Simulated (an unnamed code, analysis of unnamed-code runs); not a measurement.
## Migration in TaAlO4 (C2/m): V_O hop (2.5 Å), charge +2

Aim: the barrier of one jump in TaAlO4 (C2/m) at charge +2: V_O hop (2.5 Å). The model is a cell of 48 host atoms with 1 O taken out; O is the atom that moves.

Program: the unnamed code. Level of theory: plane-wave PAW DFT, LDA; nudged elastic band between two relaxed defect structures at fixed charge in a uniform background. Results are calculated unless marked as measured.

This is a report of a sequence of runs, with most program output left out.

## Step 1: The starting structure

The cell holds 47 atoms: 8 Ta, 8 Al and 31 O. Its edges and angles: a = 7.420 Å, b = 11.800 Å, c = 12.622 Å, α = 35.2°, β = 95.8°, γ = 78.5°. It derives from TaAlO4 (space group C2/m). Nearest the centre at fractional (0.610, 0.562, 0.640): O20 at 1.24 Å, Al16 at 1.49 Å, Ta3 at 1.63 Å, O44 at 2.37 Å, O26 at 2.38 Å, Al10 at 2.43 Å, O36 at 2.44 Å, O39 at 2.75 Å. The cell carries charge +2.

The cell's shortest repeat is 7.4 Å.

## Step 2: Relaxation of the start point, charge +2

The ends come first: from an unrelaxed start the top is counted from too high an energy, and the barrier comes out too low. Small random displacements break the symmetry of the ideal sites, so that the defect can distort if it gains by it. The charge of +2 is set by the electron count, and a uniform background keeps the cell neutral.

File qp2.start/input.yaml:

```yaml
crystal:
  lattice:
    - [-1.95138911, 3.74990733, 6.0985647]
    - [10.10038375, 0.0, 6.1005977]
    - [12.05177286, 3.74990733, 0.00203299]
  atoms:
    - { symbol: Ta, position: [0.06302152, 0.16895866, 0.43697848] }
    - { symbol: Ta, position: [0.06302152, 0.16895866, 0.93697848] }
    - { symbol: Ta, position: [0.56302152, 0.66895866, 0.43697848] }
    - { symbol: Ta, position: [0.56302152, 0.66895866, 0.93697848] }
    - { symbol: Ta, position: [0.43697848, 0.33104134, 0.06302152] }
    - { symbol: Ta, position: [0.43697848, 0.33104134, 0.56302152] }
    - { symbol: Ta, position: [0.93697848, 0.83104134, 0.06302152] }
    - { symbol: Ta, position: [0.93697848, 0.83104134, 0.56302152] }
[... 35 atom lines left out ...]
    - { symbol: O, position: [0.56023121, 0.29760417, 0.93976879] }
    - { symbol: O, position: [0.43976879, 0.70239583, 0.06023121] }
    - { symbol: O, position: [0.93976879, 0.20239583, 0.06023121] }
    - { symbol: O, position: [0.93976879, 0.20239583, 0.56023121] }
total_charge: 2
basis:
  ecutwfc: 420
  xc_grid: 2
hamiltonian:
  xc: lda
kpoints:
  mp_grid: { grid: [1, 1, 1] }
scf:
  occupations: { method: fixed }
  max_iter: 80
output:
  forces: true
relax:
  f_tol: 0.02
  max_steps: 70
  random_displacement: { amplitude: 0.03, seed: 5819 }
```

On the command line:

```
dft run input.yaml --threads 4 --pin off --max-ram 7536MiB --backend cpu --events-out ev --progress --plain --runs-dir out
```

Run time: 18 s. Hardware: 4 threads of Arm Neoverse V2, shared host; peak memory 0.67 GiB; 66 s of CPU time.

Step by step:

```
step  energy less that of the first step (eV)  largest force component (eV/Å)
   1                                   0.0000                          5.1019
   2                                  -2.6731                          2.0670
   3                                  -2.8291                          2.2547
   4                                  -3.2367                          0.6234
   5                                  -3.3539                          0.4016
   6                                  -3.4021                          0.1475
   7                                  -3.4059                          0.0337
   8                                  -3.4063                          0.0052
```

The atoms that moved most (Å, from the sites as typed, ahead of the random displacement, the mean shift of all atoms taken out):

```
atom      dx      dy      dz  length
 O44  -0.011  -0.146   0.151   0.210
 O41  -0.011   0.146   0.151   0.210
 O22   0.040   0.000  -0.203   0.206
Al13   0.072  -0.181   0.056   0.202
Al16   0.072   0.181   0.056   0.202
Al10  -0.033   0.000  -0.198   0.201
 O36  -0.005  -0.172  -0.016   0.173
 O33  -0.005   0.172  -0.016   0.173
```

Neighbours of O20 at the end:

```
atom  distance (Å)
 Ta3         1.950
Al16         1.985
 Ta2         2.012
 O46         2.510
 O36         2.592
 O44         2.659
 O26         2.691
 O38         2.779
 O39         2.785
```

Numbers from this step:

```
free energy                                                                                       : -98857.2880 eV
largest move from the ideal geometry of this structure, a common shift of the far atoms taken out : 0.2196 Å
```

The relaxation gained 3.406 eV and ended with a largest force component of 0.0052 eV/Å.

## Step 3: Relaxation of the end point, charge +2

The end point is relaxed in the same cell and settings, so that the two energies compare.

File qp2.end/input.yaml:

```yaml
crystal:
  lattice:
    - [-1.95138911, 3.74990733, 6.0985647]
    - [10.10038375, 0.0, 6.1005977]
    - [12.05177286, 3.74990733, 0.00203299]
  atoms:
    - { symbol: Ta, position: [0.06302152, 0.16895866, 0.43697848] }
    - { symbol: Ta, position: [0.06302152, 0.16895866, 0.93697848] }
    - { symbol: Ta, position: [0.56302152, 0.66895866, 0.43697848] }
[... 6 atom lines left out ...]
    - { symbol: Al, position: [0.31007227, 0.51089678, 0.68992773] }
[... 2 atom lines left out ...]
    - { symbol: Al, position: [0.18992773, 0.98910322, 0.31007227] }
[... 2 atom lines left out ...]
    - { symbol: Al, position: [0.68992773, 0.48910322, 0.81007227] }
    - { symbol: O, position: [0.27995597, 0.92200693, 0.22004403] }
[... 2 atom lines left out ...]
    - { symbol: O, position: [0.439673, 0.702236, 0.560327] }
[... 5 atom lines left out ...]
    - { symbol: O, position: [0.40410017, 0.46192015, 0.59589983] }
[... 9 atom lines left out ...]
    - { symbol: O, position: [0.80752488, 0.66616639, 0.69247512] }
[... 2 atom lines left out ...]
    - { symbol: O, position: [0.69247512, 0.83383361, 0.30752488] }
[... 4 atom lines left out ...]
    - { symbol: O, position: [0.56023121, 0.29760417, 0.93976879] }
[... 1 atom line left out ...]
    - { symbol: O, position: [0.93976879, 0.20239583, 0.06023121] }
    - { symbol: O, position: [0.93976879, 0.20239583, 0.56023121] }
total_charge: 2
basis:
  ecutwfc: 420
  xc_grid: 2
hamiltonian:
  xc: lda
kpoints:
  mp_grid: { grid: [1, 1, 1] }
scf:
  occupations: { method: fixed }
  max_iter: 80
output:
  forces: true
relax:
  f_tol: 0.02
  max_steps: 70
  random_displacement: { amplitude: 0.03, seed: 5819 }
```

Wall time 34 s (4 threads); peak memory 0.67 GiB; 2.1 min of CPU time.

The steps of the relaxation:

```
step  energy less that of the first step (eV)  largest force component (eV/Å)
   1                                   0.0000                          3.9628
   2                                  -2.0930                          2.4335
   3                                  -2.5623                          1.3374
   4                                  -2.8826                          0.4293
   5                                  -2.8586                          0.3955
   6                                  -2.9433                          0.1757
   7                                  -2.9473                          0.1060
   8                                  -2.9511                          0.0937
   9                                  -2.9539                          0.0738
  10                                  -2.9638                          0.0878
  11                                  -2.9008                          1.1535
  12                                  -2.9722                          0.0469
  13                                  -2.9734                          0.0262
  14                                  -2.9736                          0.0059
```

Relaxation steps 5, 11 were tried and not accepted.

The atoms that moved most (Å, from the sites as typed, ahead of the random displacement, the mean shift of all atoms taken out):

```
atom      dx      dy      dz  length
 O20  -0.240   0.345   0.056   0.424
Al13   0.124  -0.276   0.047   0.306
 O39  -0.017   0.290  -0.069   0.299
 O38   0.017  -0.290  -0.031   0.293
 O17  -0.179  -0.040   0.160   0.243
Al16   0.206   0.035   0.100   0.231
 O41  -0.079   0.003   0.207   0.221
 O46  -0.122  -0.169   0.073   0.220
```

Neighbours of O20 at the end:

```
atom  distance (Å)
Al16         1.785
 Ta3         1.960
Al10         2.049
 O26         2.422
 O44         2.526
Al13         2.610
 O36         2.669
 O41         2.755
 O17         2.757
```

Read from the output:

```yaml
free_energy: -98856.1472 eV
largest_move_from_the_ideal_geometry_of_this_structure_a_common_shift_of_the_far_atoms_taken_out: 0.4431 Å
```

The relaxation gained 2.974 eV and ended with a largest force component of 0.0059 eV/Å. The end lies 1.141 eV above the start.

## Step 4: Nudged elastic band, charge +2

5 movable images are laid between the ends on a pair-potential path, which keeps atoms from colliding in the first guess. Each image feels the true force across the path and a spring force along it. The highest image is set to climb to the top of the path.

This step: plane-wave PAW DFT, LDA; nudged elastic band between two relaxed defect structures at fixed charge in a uniform background.

File qp2.neb/input.yaml:

```yaml
crystal:
  lattice:
    - [-1.95138911, 3.74990733, 6.0985647]
    - [10.10038375, 0.0, 6.1005977]
    - [12.05177286, 3.74990733, 0.00203299]
  atoms:
    - { symbol: Ta, position: [0.06470786, 0.16977658, 0.43777489] }
    - { symbol: Ta, position: [0.05773261, 0.15916303, 0.94248081] }
    - { symbol: Ta, position: [0.57060946, 0.66524538, 0.42956173] }
    - { symbol: Ta, position: [0.5623977, 0.67207151, 0.93545826] }
    - { symbol: Ta, position: [0.43782209, 0.33158628, 0.06508625] }
    - { symbol: Ta, position: [0.43468623, 0.33219526, 0.56549371] }
    - { symbol: Ta, position: [0.93549288, 0.82807258, 0.06468591] }
    - { symbol: Ta, position: [0.93507855, 0.8343476, 0.56234152] }
    - { symbol: Al, position: [0.30977509, 0.51128026, 0.1910698] }
    - { symbol: Al, position: [0.29770796, 0.49065164, 0.70240152] }
    - { symbol: Al, position: [0.81053296, 0.00887579, 0.18962763] }
    - { symbol: Al, position: [0.80911032, 0.01194574, 0.69040454] }
    - { symbol: Al, position: [0.16664296, 1.02153676, 0.28532731] }
    - { symbol: Al, position: [0.18981774, 0.98832866, 0.81040322] }
    - { symbol: Al, position: [0.69164131, 0.48478692, 0.30850396] }
    - { symbol: Al, position: [0.71483818, 0.47335116, 0.83349721] }
    - { symbol: O, position: [0.28814539, 0.91981387, 0.22703598] }
    - { symbol: O, position: [0.27968871, 0.9213789, 0.72048885] }
    - { symbol: O, position: [0.77984281, 0.41711776, 0.22032292] }
    - { symbol: O, position: [0.77318027, 0.4347764, 0.71202465] }
    - { symbol: O, position: [0.22043406, 0.58101763, 0.28230972] }
    - { symbol: O, position: [0.20439687, 0.5603569, 0.79575672] }
    - { symbol: O, position: [0.72512878, 0.07696503, 0.27503997] }
    - { symbol: O, position: [0.7179001, 0.08363018, 0.77971019] }
    - { symbol: O, position: [0.40420287, 0.45874434, 0.09904821] }
    - { symbol: O, position: [0.41033105, 0.47724368, 0.58979982] }
    - { symbol: O, position: [0.90486166, 0.96455697, 0.09532263] }
    - { symbol: O, position: [0.90113446, 0.96180817, 0.59600149] }
    - { symbol: O, position: [0.1000527, 0.03058402, 0.41121503] }
    - { symbol: O, position: [0.09502393, 0.03591971, 0.90529071] }
    - { symbol: O, position: [0.60208549, 0.53980211, 0.39796307] }
    - { symbol: O, position: [0.58896913, 0.54166149, 0.90012314] }
    - { symbol: O, position: [0.32953152, 0.14143455, 0.21658751] }
    - { symbol: O, position: [0.306341, 0.16814863, 0.6939421] }
    - { symbol: O, position: [0.80836207, 0.66256296, 0.19185663] }
    - { symbol: O, position: [0.78358738, 0.68738385, 0.67060384] }
    - { symbol: O, position: [0.19080875, 0.33624318, 0.30764475] }
    - { symbol: O, position: [0.18942242, 0.32015544, 0.81074538] }
    - { symbol: O, position: [0.69701947, 0.83468198, 0.30310137] }
    - { symbol: O, position: [0.69251947, 0.83452682, 0.80935307] }
    - { symbol: O, position: [0.09037702, 0.79209203, 0.44860969] }
    - { symbol: O, position: [0.05892586, 0.79712205, 0.94124759] }
    - { symbol: O, position: [0.55771422, 0.29771072, 0.44245924] }
    - { symbol: O, position: [0.55154771, 0.33093174, 0.90975675] }
    - { symbol: O, position: [0.43957839, 0.70138211, 0.06086478] }
    - { symbol: O, position: [0.93832504, 0.20280256, 0.06183242] }
    - { symbol: O, position: [0.93931518, 0.2016593, 0.56060596] }
total_charge: 2
basis:
  ecutwfc: 420
  xc_grid: 2
hamiltonian:
  xc: lda
kpoints:
  mp_grid: { grid: [1, 1, 1] }
scf:
  occupations: { method: fixed }
  max_iter: 80
output:
  forces: true
neb:
  images: 5
  f_tol: 0.05
  climbing: true
  initial_path: idpp
  max_iterations: 45
  order_check: false
  final_atoms:
    - { symbol: Ta, position: [0.06311466, 0.17321908, 0.43647969] }
    - { symbol: Ta, position: [0.07175459, 0.16133816, 0.93800978] }
    - { symbol: Ta, position: [0.55030194, 0.67841356, 0.42347816] }
[... 6 atom lines left out ...]
    - { symbol: Al, position: [0.31665102, 0.50474374, 0.6931732] }
[... 5 atom lines left out ...]
    - { symbol: Al, position: [0.69435463, 0.50304595, 0.81510086] }
    - { symbol: O, position: [0.29449848, 0.93573669, 0.19497167] }
[... 2 atom lines left out ...]
    - { symbol: O, position: [0.50092267, 0.65227191, 0.59110704] }
[... 5 atom lines left out ...]
    - { symbol: O, position: [0.41460314, 0.45866941, 0.59894104] }
[... 5 atom lines left out ...]
    - { symbol: O, position: [0.5963467, 0.53004893, 0.91476426] }
[... 3 atom lines left out ...]
    - { symbol: O, position: [0.82061859, 0.66324678, 0.69459439] }
[... 2 atom lines left out ...]
    - { symbol: O, position: [0.72855226, 0.78848048, 0.34884969] }
[... 4 atom lines left out ...]
    - { symbol: O, position: [0.55577654, 0.28076814, 0.95119023] }
[... 1 atom line left out ...]
    - { symbol: O, position: [0.92881554, 0.22742193, 0.02629343] }
    - { symbol: O, position: [0.93951621, 0.19937045, 0.56271602] }
```

Wall time 4 min (4 threads); peak memory 1.9 GiB; 10 min of CPU time.

Images along the path:

```
image  path (Å)  energy (eV)      O20: x, y, z (Å)
    0     0.000       0.0000  11.464, 5.569, 7.369
    1     0.495       0.1093  11.585, 5.452, 7.347
    2     0.991       0.5434  11.786, 5.272, 7.309
    3     1.486       1.0913  12.061, 4.967, 7.255
    4     1.981       1.2557  12.356, 4.631, 7.196
    5     2.491       1.1855  12.589, 4.347, 7.061
    6     3.000       1.1408  12.735, 4.095, 7.035
```

Read from the output:

```yaml
free_energy: -98856.0323 eV
barrier_forward: 1.256 eV
barrier_backward: 0.1149 eV
end_less_start: 1.141 eV
hop_length: 1.975 Å
```

Track of the atom that was set to move:

```
image  x (Å)  y (Å)  z (Å)  nearest neighbour  distance (Å)
    0  11.46  5.569  7.369                 Ta          1.95
    1  11.59  5.452  7.347                 Al         1.904
    2  11.79  5.272  7.309                 Al         1.806
    3  12.06  4.967  7.255                 Al         1.734
    4  12.36  4.631  7.196                 Al         1.718
    5  12.59  4.347  7.061                 Al         1.742
    6  12.73  4.095  7.035                 Al         1.785
```

The band met its tolerance of 0.05 eV/Å after 14 iterations, with image 4 on top (the start counts as 0). O20, which moves farthest between the ends, has 2 Ta at 1.95 to 2.01 Å and 1 Al at 1.99 Å nearest at the start and 1 Al at 1.72 Å and 1 Ta at 1.85 Å at the top.

## Step 5: Single point at the start point, PBEsol

Three single points with PBEsol show how much the barrier depends on that choice; lattice and path are kept. The start is shown; top and end are run alike.

This step: plane-wave PAW DFT, PBEsol; single point of a defect supercell on a structure of the LDA path.

File qp2.start.pbesol/input.yaml:

```yaml
crystal:
  lattice:
    - [-1.95138911, 3.74990733, 6.0985647]
    - [10.10038375, 0.0, 6.1005977]
    - [12.05177286, 3.74990733, 0.00203299]
  atoms:
    - { symbol: Ta, position: [0.06470786, 0.16977658, 0.43777489] }
    - { symbol: Ta, position: [0.05773261, 0.15916303, 0.94248081] }
    - { symbol: Ta, position: [0.57060946, 0.66524538, 0.42956173] }
[... 6 atom lines left out ...]
    - { symbol: Al, position: [0.29770796, 0.49065164, 0.70240152] }
[... 5 atom lines left out ...]
    - { symbol: Al, position: [0.71483818, 0.47335116, 0.83349721] }
    - { symbol: O, position: [0.28814539, 0.91981387, 0.22703598] }
[... 2 atom lines left out ...]
    - { symbol: O, position: [0.77318027, 0.4347764, 0.71202465] }
[... 5 atom lines left out ...]
    - { symbol: O, position: [0.41033105, 0.47724368, 0.58979982] }
[... 5 atom lines left out ...]
    - { symbol: O, position: [0.58896913, 0.54166149, 0.90012314] }
[... 3 atom lines left out ...]
    - { symbol: O, position: [0.78358738, 0.68738385, 0.67060384] }
[... 2 atom lines left out ...]
    - { symbol: O, position: [0.69701947, 0.83468198, 0.30310137] }
[... 4 atom lines left out ...]
    - { symbol: O, position: [0.55154771, 0.33093174, 0.90975675] }
[... 1 atom line left out ...]
    - { symbol: O, position: [0.93832504, 0.20280256, 0.06183242] }
    - { symbol: O, position: [0.93931518, 0.2016593, 0.56060596] }
total_charge: 2
basis:
  ecutwfc: 420
  xc_grid: 2
hamiltonian:
  xc: pbesol
kpoints:
  mp_grid: { grid: [1, 1, 1] }
scf:
  occupations: { method: fixed }
  max_iter: 80
output:
  forces: true
  eigenvalues: true
checkpoint:
  write: "../qp2.start.pbesol.run"
  compress: false
  write_wavefunctions: false
  write_every: 100000
```

It took 3.8 s on 4 threads; peak memory 0.77 GiB; 14 s of CPU time.

Read from the output:

- free energy: -100112.5522 eV

## Step 6: Barrier from single points, PBEsol

Analysis of the runs above: barrier from PBEsol single points on the LDA path.

It gives:

```
barrier forward  : 1.286 eV
barrier backward : 0.1969 eV
end less start   : 1.089 eV
```

This gives 1.286 eV against the band's 1.256 eV.

[end of part 1 of 2]

[Logs are printed without paths, hosts, clocks, repeated set-up lines and the standing remarks that a program may print on its own settings, such as how far it seeks lower states.]

[Hosts, paths, dates, database ids (printed as entryN), source tags and the programs' standing remarks are cut or masked in the printed files.]
